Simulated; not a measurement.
# LiMgVO4 (Cmcm): vanadium_Mg, q = 0

Aim: the structure, spin and electronic states of vanadium_Mg in LiMgVO4 (Cmcm) with charge 0. The model is a cell of 56 host atoms with 1 Mg taken out and 1 V put in.

Calculated with an electronic-structure code; plane-wave PAW DFT, PBEsol; relaxation and single points of a defect supercell.

## (1) Set-up

The cell holds 56 atoms: 8 Li, 7 Mg, 9 V and 32 O. Its edges and angles: a = 10.594 Å, b = 8.385 Å, c = 10.248 Å, α = 68.5°, β = 47.4°, γ = 64.1°. It derives from LiMgVO4 (space group Cmcm). Nearest the centre at fractional (0.250, 0.750, 0.750): V14 at 0.00 Å, O26 at 2.08 Å, O42 at 2.08 Å, O34 at 2.12 Å, O52 at 2.12 Å, O48 at 2.12 Å, O30 at 2.12 Å, Mg9 at 3.11 Å.

Known beforehand: the electronic dielectric constant, (3.63, 3.69, 3.60), and the static one, (12.15, 8.58, 7.38), from a response run on this crystal (DFPT, PBEsol) at that run's own cell.

The cell's shortest repeat is 8.4 Å.

Spin is on, and the cell's moment is fixed at 1 μB.

## (2) Relaxation, PBEsol

Random displacements of about 0.05 Å break the site symmetry at the start, so that the relaxation can reach a distorted minimum if there is one. Forces are taken at one point at (¼, ¼, ¼). The electron count is odd, so at least one spin is unpaired; this run locks the moment at 1 μB.

Input file q0_M1.relax/input.yaml:

```yaml
crystal:
  lattice:
    - [0.0, 8.5717248, 6.22503206]
    - [5.61714234, 0.0, 6.22503206]
    - [5.61714234, 8.5717248, 0.0]
  atoms:
    - { symbol: Li, position: [0.4561773, 0.2938227, 0.2061773] }
    - { symbol: Li, position: [0.4561773, 0.2938227, 0.7061773] }
    - { symbol: Li, position: [0.9561773, 0.7938227, 0.2061773] }
    - { symbol: Li, position: [0.9561773, 0.7938227, 0.7061773] }
    - { symbol: Li, position: [0.0438227, 0.2061773, 0.2938227] }
    - { symbol: Li, position: [0.0438227, 0.2061773, 0.7938227] }
    - { symbol: Li, position: [0.5438227, 0.7061773, 0.2938227] }
    - { symbol: Li, position: [0.5438227, 0.7061773, 0.7938227] }
    - { symbol: Mg, position: [0.0, 0.5, 0.0] }
    - { symbol: Mg, position: [0.0, 0.5, 0.5] }
    - { symbol: Mg, position: [0.5, 0.0, 0.0] }
    - { symbol: Mg, position: [0.5, 0.0, 0.5] }
    - { symbol: Mg, position: [0.25, 0.75, 0.25] }
    - { symbol: Mg, position: [0.25, 0.75, 0.75] }
    - { symbol: Mg, position: [0.75, 0.25, 0.25] }
    - { symbol: Mg, position: [0.75, 0.25, 0.75] }
    - { symbol: V, position: [0.30234376, 0.44765624, 0.05234376] }
    - { symbol: V, position: [0.30234376, 0.44765624, 0.55234376] }
    - { symbol: V, position: [0.80234376, 0.94765624, 0.05234376] }
    - { symbol: V, position: [0.80234376, 0.94765624, 0.55234376] }
    - { symbol: V, position: [0.19765624, 0.05234376, 0.44765624] }
    - { symbol: V, position: [0.19765624, 0.05234376, 0.94765624] }
    - { symbol: V, position: [0.69765624, 0.55234376, 0.44765624] }
    - { symbol: V, position: [0.69765624, 0.55234376, 0.94765624] }
    - { symbol: O, position: [0.35567399, 0.61446977, 0.38553023] }
    - { symbol: O, position: [0.35567399, 0.61446977, 0.88553023] }
    - { symbol: O, position: [0.85567399, 0.11446977, 0.38553023] }
    - { symbol: O, position: [0.85567399, 0.11446977, 0.88553023] }
    - { symbol: O, position: [0.25754378, 0.99245622, 0.26235582] }
    - { symbol: O, position: [0.25754378, 0.99245622, 0.76235582] }
    - { symbol: O, position: [0.75754378, 0.49245622, 0.26235582] }
    - { symbol: O, position: [0.75754378, 0.49245622, 0.76235582] }
    - { symbol: O, position: [0.24245622, 0.50754378, 0.23764418] }
    - { symbol: O, position: [0.24245622, 0.50754378, 0.73764418] }
    - { symbol: O, position: [0.74245622, 0.00754378, 0.23764418] }
    - { symbol: O, position: [0.74245622, 0.00754378, 0.73764418] }
    - { symbol: O, position: [0.36446977, 0.10567399, 0.39432601] }
    - { symbol: O, position: [0.36446977, 0.10567399, 0.89432601] }
    - { symbol: O, position: [0.86446977, 0.60567399, 0.39432601] }
    - { symbol: O, position: [0.86446977, 0.60567399, 0.89432601] }
    - { symbol: O, position: [0.14432601, 0.88553023, 0.11446977] }
    - { symbol: O, position: [0.14432601, 0.88553023, 0.61446977] }
    - { symbol: O, position: [0.64432601, 0.38553023, 0.11446977] }
    - { symbol: O, position: [0.64432601, 0.38553023, 0.61446977] }
    - { symbol: O, position: [0.48764418, 0.26235582, 0.49245622] }
    - { symbol: O, position: [0.48764418, 0.26235582, 0.99245622] }
    - { symbol: O, position: [0.98764418, 0.76235582, 0.49245622] }
    - { symbol: O, position: [0.98764418, 0.76235582, 0.99245622] }
    - { symbol: O, position: [0.01235582, 0.23764418, 0.00754378] }
    - { symbol: O, position: [0.01235582, 0.23764418, 0.50754378] }
    - { symbol: O, position: [0.51235582, 0.73764418, 0.00754378] }
    - { symbol: O, position: [0.51235582, 0.73764418, 0.50754378] }
    - { symbol: O, position: [0.13553023, 0.39432601, 0.10567399] }
    - { symbol: O, position: [0.13553023, 0.39432601, 0.60567399] }
    - { symbol: O, position: [0.63553023, 0.89432601, 0.10567399] }
    - { symbol: O, position: [0.63553023, 0.89432601, 0.60567399] }
  supercell: [1, 1, 1]
  defects: [{ substitution: { at: 13, symbol: V } }]
basis:
  ecutwfc: 420
  xc_grid: 2
hamiltonian:
  xc: pbesol
kpoints:
  mp_grid: { grid: [1, 1, 1], shift: [0.25, 0.25, 0.25] }
magnetization:
  spin_polarized: true
  initial_magnetization: 1
  spin_locking: { lock_magnetization: hard }
scf:
  occupations: { method: fixed }
  max_iter: 60
output:
  forces: true
  charged_corrections: { epsilon: [3.63, 3.69, 3.6], static_epsilon: [12.15, 8.58, 7.38] }
relax:
  f_tol: 0.02
  max_steps: 80
  random_displacement: { amplitude: 0.05, seed: 108 }
checkpoint:
  write: "../q0_M1.relax.run"
  compress: false
  write_wavefunctions: true
  write_every: 100000
```

On the command line:

```console
$ dft run input.yaml --threads 4 --pin off --max-ram 7536MiB --backend cpu --events-out ev --progress --plain --runs-dir out
```

Numbers of over 12 decimals in the logs are rounded to 6 here.

What it wrote:

```text
[... repeated set-up lines and file paths are left out, and long positions are rounded to six places ...]
Engine: dft, aarch64-unknown-linux-gnu
Pseudopotentials: kind: paw
Pseudopotential: Li, paw, valence charge 3, recommended cutoff 420 eV (normal), Li.paw
Pseudopotential: Mg, paw, valence charge 10, recommended cutoff 420 eV (normal), Mg.paw
Pseudopotential: V, paw, valence charge 13, recommended cutoff 420 eV (normal), V.paw
Pseudopotential: O, paw, valence charge 6, recommended cutoff 420 eV (normal), O.paw
Functional definition: PBEsol
  exchange = pbesol_x
  correlation = pbesol_c
Crystal: 56 atoms, lattice volume = 599.453 Å³
Basis set: ecut = 420 eV, 11639 PW (Γ), exchange–correlation on 144×120×144 points (8 copies of the dense FFT grid, shifted against one another)
Bands: 258, of which v1, the nominal top of the filled ones, is band 202 counted from 1 (201 counted from 0)
Symmetry: 1 space group operations
k-points: 1
Non-local potential: Li, projectors of the file, l = 0: 3, l = 1: 2, l = 2: 1
Non-local potential: Mg, projectors of the file, l = 0: 3, l = 1: 2, l = 2: 1
Non-local potential: V, projectors of the file, l = 0: 3, l = 1: 2, l = 2: 3, l = 3: 1
Non-local potential: O, projectors of the file, l = 0: 2, l = 1: 2, l = 2: 1
PAW form: soft (Blöchl's): semilocal exchange-correlation on the pseudo side does not see the compensation charge
PAW frozen core: Mg, regenerated for the run's functional, and the local potential with it (the file was generated under x = pbe(κ = 0.804, μ = 0.219515), c = pbe(β = 0.066725))
PAW frozen core: V, regenerated for the run's functional, and the local potential with it (the file was generated under x = pbe(κ = 0.804, μ = 0.219515), c = pbe(β = 0.066725))
PAW frozen core: O, regenerated for the run's functional, and the local potential with it (the file was generated under x = pbe(κ = 0.804, μ = 0.219515), c = pbe(β = 0.066725))
PAW one-centre angular grid: Li, 110 points (default); XC on 64 Gauss nodes
PAW one-centre angular grid: Mg, 110 points (default); XC on 64 Gauss nodes
PAW one-centre angular grid: V, 590 points (default); XC on 64 Gauss nodes
PAW one-centre angular grid: O, 110 points (default); XC on 64 Gauss nodes
Initial density: superposition of atomic densities (chi_scale 0.1, normalization cell, long waves kept (reshape's long-wave potential 0.07 eV rms))
Starting moments: Σ|m| = 1 μB on 56 of 56 sites
Initial wavefunctions: pseudopotential atomic-orbital guess
Functional: x = pbesol(κ = 0.804, μ = 0.123457), c = pbesol(β = 0.046)
SCF iter   1: F=—  HF=-58989.419820 eV  |F-HF|=—  |Δ(HF+E_count)|=         —  Δρ=5.37e-2 (↑5.37e-2 ↓4.58e-2)  dr2=6.49e1  dr2_m=7.06e-1  M=1.000 μB ∫|m|=1.050 μB  β_m=0.30  ethr=3.10e-3  ⟨swp⟩=4.0  Hψ=1592  notcnv=0  defer=104
preconditioner: auto → Resta (q_TF=auto, 2.554 Å⁻¹)  ε∞=6.2  [insulator: Δε(μ)=0.065 eV  Ē_g=10.684 eV  n_scr=174 (ndim 8)  ℏωp=24.4 eV  f_vac=0.000  ε∞_Penn≈6.2]
spin=Collinear: Resta preconditioning applied to the charge; magnetization (m = ρ↑ − ρ↓) channel mixes plain (no charge-response kernel on spin).
SCF iter   2: F=—  HF=-58982.891082 eV  |F-HF|=—  |Δ(HF+E_count)|=    6.53e0  Δρ=3.33e-2 (↑3.05e-2 ↓3.33e-2)  dr2=2.94e1  dr2_m=1.10e-1  M=1.000 μB ∫|m|=1.066 μB  β_m=0.30  ethr=3.10e-3  ⟨swp⟩=3.0  Hψ=931  notcnv=0  defer=104
SCF iter   3: F=—  HF=-58981.889028 eV  |F-HF|=—  |Δ(HF+E_count)|=    1.00e0  Δρ=2.97e-2 (↑2.97e-2 ↓2.35e-2)  dr2=1.65e1  dr2_m=3.68e-1  M=1.000 μB ∫|m|=1.066 μB  β_m=0.32  ethr=3.10e-3  ⟨swp⟩=2.0  Hψ=829  notcnv=0  defer=105
SCF iter   4: F=—  HF=-58980.828050 eV  |F-HF|=—  |Δ(HF+E_count)|=    1.06e0  Δρ=1.95e-2 (↑1.95e-2 ↓1.94e-2)  dr2=7.07e0  dr2_m=1.37e-1  M=1.000 μB ∫|m|=1.175 μB  β_m=0.32  ethr=3.10e-3  ⟨swp⟩=2.0  Hψ=841  notcnv=0  defer=102
SCF iter   5: F=—  HF=-58980.167304 eV  |F-HF|=—  |Δ(HF+E_count)|=   6.61e-1  Δρ=1.34e-2 (↑1.34e-2 ↓1.16e-2)  dr2=2.74e0  dr2_m=4.89e-2  M=1.000 μB ∫|m|=1.191 μB  β_m=0.28  ethr=1.75e-3  ⟨swp⟩=2.0  Hψ=548  notcnv=0  defer=106
SCF iter   6: F=—  HF=-58980.093770 eV  |F-HF|=—  |Δ(HF+E_count)|=   7.35e-2  Δρ=9.95e-3 (↑9.05e-3 ↓9.95e-3)  dr2=1.08e0  dr2_m=1.40e-1  M=1.000 μB ∫|m|=1.580 μB  β_m=0.42  ethr=6.80e-4  ⟨swp⟩=3.0  Hψ=973  notcnv=0  defer=105
SCF iter   7: F=—  HF=-58980.272510 eV  |F-HF|=—  |Δ(HF+E_count)|=   1.79e-1  Δρ=6.80e-3 (↑6.80e-3 ↓6.34e-3)  dr2=4.26e-1  dr2_m=1.42e-1  M=1.000 μB ∫|m|=1.750 μB  β_m=0.51  ethr=2.68e-4  ⟨swp⟩=3.0  Hψ=1252  notcnv=0  defer=104
SCF iter   8: F=—  HF=-58980.479184 eV  |F-HF|=—  |Δ(HF+E_count)|=   2.07e-1  Δρ=5.70e-3 (↑4.97e-3 ↓5.70e-3)  dr2=7.39e-1  dr2_m=4.55e-2  M=1.000 μB ∫|m|=1.764 μB  β_m=0.52  ethr=1.06e-4  ⟨swp⟩=4.5  Hψ=818  notcnv=0  defer=109
SCF iter   9: F=—  HF=-58980.466455 eV  |F-HF|=—  |Δ(HF+E_count)|=   1.27e-2  Δρ=2.14e-3 (↑1.98e-3 ↓2.14e-3)  dr2=5.59e-2  dr2_m=7.32e-3  M=1.000 μB ∫|m|=1.860 μB  β_m=0.46  ethr=1.06e-4  ⟨swp⟩=3.0  Hψ=940  notcnv=0  defer=103
SCF iter  10: F=—  HF=-58980.464360 eV  |F-HF|=—  |Δ(HF+E_count)|=   2.10e-3  Δρ=1.26e-3 (↑1.26e-3 ↓1.24e-3)  dr2=8.64e-3  dr2_m=4.50e-3  M=1.000 μB ∫|m|=1.862 μB  β_m=0.61  ethr=1.39e-5  ⟨swp⟩=3.0  Hψ=718  notcnv=0  defer=109
SCF iter  11: F=—  HF=-58980.470420 eV  |F-HF|=—  |Δ(HF+E_count)|=   6.06e-3  Δρ=1.18e-3 (↑1.18e-3 ↓9.04e-4)  dr2=1.38e-2  dr2_m=2.45e-3  M=1.000 μB ∫|m|=1.870 μB  β_m=0.69  ethr=2.14e-6  ⟨swp⟩=2.0  Hψ=893  notcnv=0  defer=109
SCF iter  12: F=—  HF=-58980.473703 eV  |F-HF|=—  |Δ(HF+E_count)|=   3.28e-3  Δρ=1.07e-3 (↑1.07e-3 ↓5.75e-4)  dr2=9.00e-3  dr2_m=1.72e-3  M=1.000 μB ∫|m|=1.889 μB  β_m=0.75  ethr=2.14e-6  ⟨swp⟩=3.0  Hψ=809  notcnv=0  defer=109
SCF iter  13: F=—  HF=-58980.478621 eV  |F-HF|=—  |Δ(HF+E_count)|=   4.92e-3  Δρ=8.93e-4 (↑8.93e-4 ↓5.06e-4)  dr2=3.37e-3  dr2_m=1.82e-3  M=1.000 μB ∫|m|=1.930 μB  β_m=0.81  ethr=2.14e-6  ⟨swp⟩=2.5  Hψ=849  notcnv=0  defer=109
SCF iter  14: F=—  HF=-58980.485443 eV  |F-HF|=—  |Δ(HF+E_count)|=   6.82e-3  Δρ=9.44e-4 (↑9.44e-4 ↓5.59e-4)  dr2=6.57e-3  dr2_m=1.55e-3  M=1.000 μB ∫|m|=1.966 μB  β_m=0.33  ethr=8.36e-7  ⟨swp⟩=2.5  Hψ=860  notcnv=0  defer=109
SCF iter  15: F=—  HF=-58980.488533 eV  |F-HF|=—  |Δ(HF+E_count)|=   3.09e-3  Δρ=7.48e-4 (↑7.48e-4 ↓4.27e-4)  dr2=3.74e-3  dr2_m=1.25e-3  M=1.000 μB ∫|m|=1.980 μB  β_m=0.18  ethr=8.36e-7  ⟨swp⟩=3.0  Hψ=813  notcnv=0  defer=109
SCF iter  16: F=—  HF=-58980.492525 eV  |F-HF|=—  |Δ(HF+E_count)|=   3.99e-3  Δρ=6.65e-4 (↑6.65e-4 ↓3.33e-4)  dr2=1.26e-3  dr2_m=1.09e-3  M=1.000 μB ∫|m|=2.003 μB  β_m=0.86  ethr=8.36e-7  ⟨swp⟩=3.0  Hψ=849  notcnv=0  defer=109
[...]
iter 15 did not close the SCF: its close was put off for a magnetic moment that had not settled (scf_convergence_deferred on its scf_iter line)
SCF iter  15: F=-58982.105692 eV  HF=-58982.105692 eV  |F-HF|=4.02e-9  |Δ(HF+E_count)|=   8.74e-8  Δρ=2.83e-6 (↑2.31e-6 ↓2.83e-6)  dr2=7.51e-8  dr2_m=1.65e-8  M=1.000 μB ∫|m|=2.179 μB  β_m=0.54  ethr=2.36e-11  ⟨swp⟩=2.0  Hψ=1402  notcnv=0
iter 16 did not close the SCF: its close was put off for a magnetic moment that had not settled (scf_convergence_deferred on its scf_iter line)
SCF iter  16: F=-58982.105692 eV  HF=-58982.105692 eV  |F-HF|=2.07e-8  |Δ(HF+E_count)|=   6.35e-8  Δρ=2.37e-6 (↑2.37e-6 ↓1.88e-6)  dr2=5.78e-8  dr2_m=1.21e-8  M=1.000 μB ∫|m|=2.179 μB  β_m=0.70  ethr=1.86e-11  ⟨swp⟩=2.0  Hψ=1327  notcnv=0
SCF iter  17: F=—  HF=-58982.105692 eV  |F-HF|=—  |Δ(HF+E_count)|=   6.33e-8  Δρ=3.44e-6 (↑2.68e-6 ↓3.44e-6)  dr2=2.44e-7  dr2_m=1.01e-8  M=1.000 μB ∫|m|=2.179 μB  β_m=0.56  ethr=1.43e-11  ⟨swp⟩=3.0  Hψ=808  notcnv=0  defer=93  recentre
iter 18 did not close the SCF: its close was put off for a magnetic moment that had not settled (scf_convergence_deferred on its scf_iter line)
SCF iter  18: F=-58982.105692 eV  HF=-58982.105692 eV  |F-HF|=2.42e-8  |Δ(HF+E_count)|=   8.21e-9  Δρ=1.87e-6 (↑1.57e-6 ↓1.87e-6)  dr2=3.85e-8  dr2_m=9.33e-9  M=1.000 μB ∫|m|=2.179 μB  β_m=0.69  ethr=1.43e-11  ⟨swp⟩=1.5  Hψ=1331  notcnv=0
iter 19 did not close the SCF: its close was put off for a magnetic moment that had not settled (scf_convergence_deferred on its scf_iter line)
SCF iter  19: F=-58982.105692 eV  HF=-58982.105692 eV  |F-HF|=1.33e-8  |Δ(HF+E_count)|=   1.65e-8  Δρ=1.48e-6 (↑1.32e-6 ↓1.48e-6)  dr2=2.19e-8  dr2_m=6.65e-9  M=1.000 μB ∫|m|=2.179 μB  β_m=0.84  ethr=9.55e-12  ⟨swp⟩=1.0  Hψ=1320  notcnv=0
iter 20 did not close the SCF: its close was put off for a magnetic moment that had not settled (scf_convergence_deferred on its scf_iter line)
SCF iter  20: F=-58982.105692 eV  HF=-58982.105692 eV  |F-HF|=2.59e-8  |Δ(HF+E_count)|=   2.01e-8  Δρ=1.57e-6 (↑1.41e-6 ↓1.57e-6)  dr2=3.41e-8  dr2_m=5.76e-9  M=1.000 μB ∫|m|=2.179 μB  β_m=0.92  ethr=5.43e-12  ⟨swp⟩=1.0  Hψ=1330  notcnv=0
iter 21 did not close the SCF: its close was put off for a magnetic moment that had not settled (scf_convergence_deferred on its scf_iter line)
SCF iter  21: F=-58982.105692 eV  HF=-58982.105692 eV  |F-HF|=7.23e-8  |Δ(HF+E_count)|=   3.40e-8  Δρ=1.86e-6 (↑1.86e-6 ↓1.86e-6)  dr2=8.18e-8  dr2_m=3.75e-9  M=1.000 μB ∫|m|=2.179 μB  β_m=0.81  ethr=5.43e-12  ⟨swp⟩=1.0  Hψ=1332  notcnv=0
SCF iter  22: F=—  HF=-58982.105692 eV  |F-HF|=—  |Δ(HF+E_count)|=   2.04e-8  Δρ=2.16e-6 (↑1.88e-6 ↓2.16e-6)  dr2=1.09e-7  dr2_m=3.37e-9  M=1.000 μB ∫|m|=2.179 μB  β_m=0.65  ethr=5.43e-12  ⟨swp⟩=3.0  Hψ=814  notcnv=0  defer=93
SCF iter  23: F=—  HF=-58982.105692 eV  |F-HF|=—  |Δ(HF+E_count)|=   1.60e-8  Δρ=2.43e-6 (↑2.43e-6 ↓1.85e-6)  dr2=1.45e-7  dr2_m=5.16e-9  M=1.000 μB ∫|m|=2.179 μB  β_m=0.51  ethr=5.43e-12  ⟨swp⟩=3.0  Hψ=801  notcnv=0  defer=93
SCF iter  24: F=-58982.105692 eV  HF=-58982.105692 eV  |F-HF|=1.95e-8  |Δ(HF+E_count)|=   7.73e-9  Δρ=1.24e-6 (↑9.38e-7 ↓1.24e-6)  dr2=2.54e-8  dr2_m=1.90e-9  M=1.000 μB ∫|m|=2.179 μB  ethr=5.43e-12  ⟨swp⟩=1.0  Hψ=1326  notcnv=0
SCF 8 converged in 24 iterations: F = -58982.105692 eV  dr2 = 2.54e-8
relax step   8: F+E_penalty+E_count = -58982.10569172 eV  Δ(F+E_penalty+E_count) = -3.077e-4 eV  max|allowed force component| = 8.429e-3 eV/Å  Δτ_max = 0.0030 Å  (24 SCF iters, accepted)
NSCF: frozen V_eff on 1 k-points
the band table was solved once a step of the walk had ended and its energy, with any forces and stress, was formed, with the checks that follow a solve (2094 applications of the Hamiltonian). They found nothing against the state; [...]
SCF converged after 24 iterations
Stability checked in part: among states of this total moment the steps that led to this state did not find it unstable. No probe was made; neither looks for a lower state of another moment (fixed_total_moment; see scf.lower_state_search)
Magnetization: 1.0000 μB (202.0000 up, 201.0000 down)
Absolute magnetization: 2.3193 μB (∫|ρ↑−ρ↓|, with the PAW one-centre terms)
Spin contamination: 0.9993 ħ² per cell (⟨S²⟩ above its minimum at these occupations)
Per-site moments (μB) at R_I (Å): [(8.361616978793795e-5, 0.796670), (-0.000229904, 0.792049), (0.000222425, 0.792117), [... 53 left out ...]
Free energy (F): -58982.105692 eV
Harris-Foulkes:  -58982.105692 eV  (|F-HF|=1.95e-8)
Internal energy: -58982.105692 eV  (E = F + TS)
E sigma→0 (E₀):  -58982.105692 eV
Fermi energy:    8.602771 (↑ 8.287081, ↓ 8.602771) eV
--- Per-component energies (eV) ---
  E_band       = -5695.932031
  E_kinetic    = 9346.043177
  E_local      = -35916.938098  (includes V_loc(G=0)·N_el)
  E_nonlocal   = 1517.319522
  E_hartree    = 13688.186787
  E_xc         = -3788.623597
  E_vxc        = -4853.769770  (∫ρ·V_xc dr)
  E_paw        = -16757.571344  (= ΣΔE_a)
  E_vpaw       = -3165.042712  (= ΣTr[D̂ρ^β])
  E_aug_tail   = 0.081286  (compensation charges beyond the density's cutoff)
  E_ewald      = -27073.491785
  E_core_change = 2.888361  (= ΣΔE_core)
  E_smearing   = -0.000000  (= −TS)
  E_closure    = 0.000000  (closes the sum)
  Σ components = -58982.105692   (vs F -58982.105692, Δ=0.00e0)
--- Forces (eV/Å), atoms counted from 1 ---
  atom   1  Li    -0.00081117     0.00062642    -0.00029523
  atom   2  Li    -0.00189590    -0.00024862    -0.00002785
  [... 5 atoms left out ...]
  atom   8  Li     0.00000569     0.00002667     0.00112619
  atom   9  Mg    -0.00241091    -0.00060106    -0.00025996
  [... 2 atoms left out ...]
  atom  12  Mg     0.00113218     0.00125498     0.00013613
  [... 1 atom left out ...]
  atom  14  V     -0.00068776    -0.00001860     0.00097997
  [... 11 atoms left out ...]
  atom  26  O     -0.00036723     0.00036323     0.00007243
  [... 3 atoms left out ...]
  atom  30  O     -0.00305626     0.00165539    -0.00157220
  [... 3 atoms left out ...]
  atom  34  O      0.00100302    -0.00300599    -0.00003145
  [... 7 atoms left out ...]
  atom  42  O      0.00036086    -0.00255589    -0.00018918
  [... 5 atoms left out ...]
  atom  48  O      0.00229770     0.00127623    -0.00094578
  [... 3 atoms left out ...]
  atom  52  O      0.00039386    -0.00014713     0.00165504
  [... 4 atoms left out ...]
  max |Σ_I F_I| component: 1.59e-5 eV/Å
--- Band table (eV) ---
  k-point 0 ↑: bands = ["-66.6046", "-66.6045", "-66.5452", "-66.5166", [... 250 left out ...] "15.0928", "15.1502", "15.1996", "15.2570"]
  k-point 0 ↓: bands = ["-66.6045", "-66.6045", "-66.5452", "-66.5165", [... 250 left out ...] "15.1057", "15.1546", "15.2023", "15.2662"]
--- Relaxed structure (8 steps of the walk, 8 accepted, 0 SCFs on fresh bases) ---
  F+E_penalty+E_count = -58982.10569172 eV   max|allowed force component| = 8.429e-3 eV/Å
  atoms:
    - { symbol: Li, position: [0.456089, 0.296723, 0.202958] }
    - { symbol: Li, position: [0.460761, 0.289987, 0.702493] }
    [... 5 atoms left out ...]
    - { symbol: Li, position: [0.540339, 0.706062, 0.794220] }
    - { symbol: Mg, position: [-0.000873, 0.500246, -0.000260] }
    [... 2 atoms left out ...]
    - { symbol: Mg, position: [0.500117, 0.000305, 0.500050] }
    [... 1 atom left out ...]
    - { symbol: V, position: [0.249620, 0.750263, 0.749889] }
    [... 11 atoms left out ...]
    - { symbol: O, position: [0.347371, 0.617883, 0.880062] }
    [... 3 atoms left out ...]
    - { symbol: O, position: [0.256184, 0.980770, 0.765254] }
    [... 3 atoms left out ...]
    - { symbol: O, position: [0.243090, 0.519798, 0.734480] }
    [... 7 atoms left out ...]
    - { symbol: O, position: [0.151909, 0.882669, 0.619698] }
    [... 5 atoms left out ...]
    - { symbol: O, position: [0.995857, 0.764848, 0.982583] }
    [... 3 atoms left out ...]
    - { symbol: O, position: [0.503403, 0.735670, 0.517145] }
    [... 4 atoms left out ...]
```

It took 5.9 min on 4 threads of Arm Neoverse V2, shared host; peak memory 2 GiB; 23 min of CPU time.

Step by step:

| step | energy less that of the first step (eV) | largest force component (eV/Å) |
| --- | --- | --- |
| 1 | 0.0000 | 3.8309 |
| 2 | -1.1207 | 1.8643 |
| 3 | -1.4725 | 0.3242 |
| 4 | -1.5481 | 0.2896 |
| 5 | -1.5915 | 0.0674 |
| 6 | -1.5936 | 0.0350 |
| 7 | -1.5937 | 0.0341 |
| 8 | -1.5940 | 0.0084 |

The atoms that moved most (Å, from the sites as typed, ahead of the random displacement, the mean shift of all atoms taken out):

| atom | dx | dy | dz | length |
| --- | --- | --- | --- | --- |
| O42 | 0.012 | 0.114 | 0.030 | 0.118 |
| O26 | -0.012 | -0.114 | -0.030 | 0.118 |
| O34 | 0.050 | -0.018 | 0.081 | 0.097 |
| O30 | -0.050 | 0.017 | -0.081 | 0.097 |
| O48 | -0.042 | -0.010 | 0.067 | 0.080 |
| O52 | 0.042 | 0.010 | -0.067 | 0.080 |
| Li6 | 0.043 | -0.012 | -0.005 | 0.045 |
| Li2 | -0.043 | 0.012 | 0.005 | 0.045 |

The largest force component ends at 0.0084 eV/Å, within the tolerance of 0.02 eV/Å. The energy fell by 1.59 eV, counted from the randomly displaced start.

Neighbours of V14 at the end:

| atom | distance (Å) |
| --- | --- |
| O42 | 1.965 |
| O26 | 1.966 |
| O34 | 2.030 |
| O30 | 2.030 |
| O48 | 2.044 |
| O52 | 2.044 |
| Mg9 | 3.116 |
| Mg12 | 3.116 |

(Continued in part 2 of 2.)

[Logs are printed without paths, hosts, clocks, repeated set-up lines and the standing remarks that a program may print on its own settings, such as how far it seeks lower states.]

[Hosts, paths, dates, database ids (printed as entryN), source tags and the programs' standing remarks are cut or masked in the printed files.]

[A defect's name tells the site on which it was built; relaxed atoms can leave that site.]

[For some hosts the program warned that the k-mesh of the response run may be too coarse for force constants and the static dielectric constant; such warnings are not shown here.]
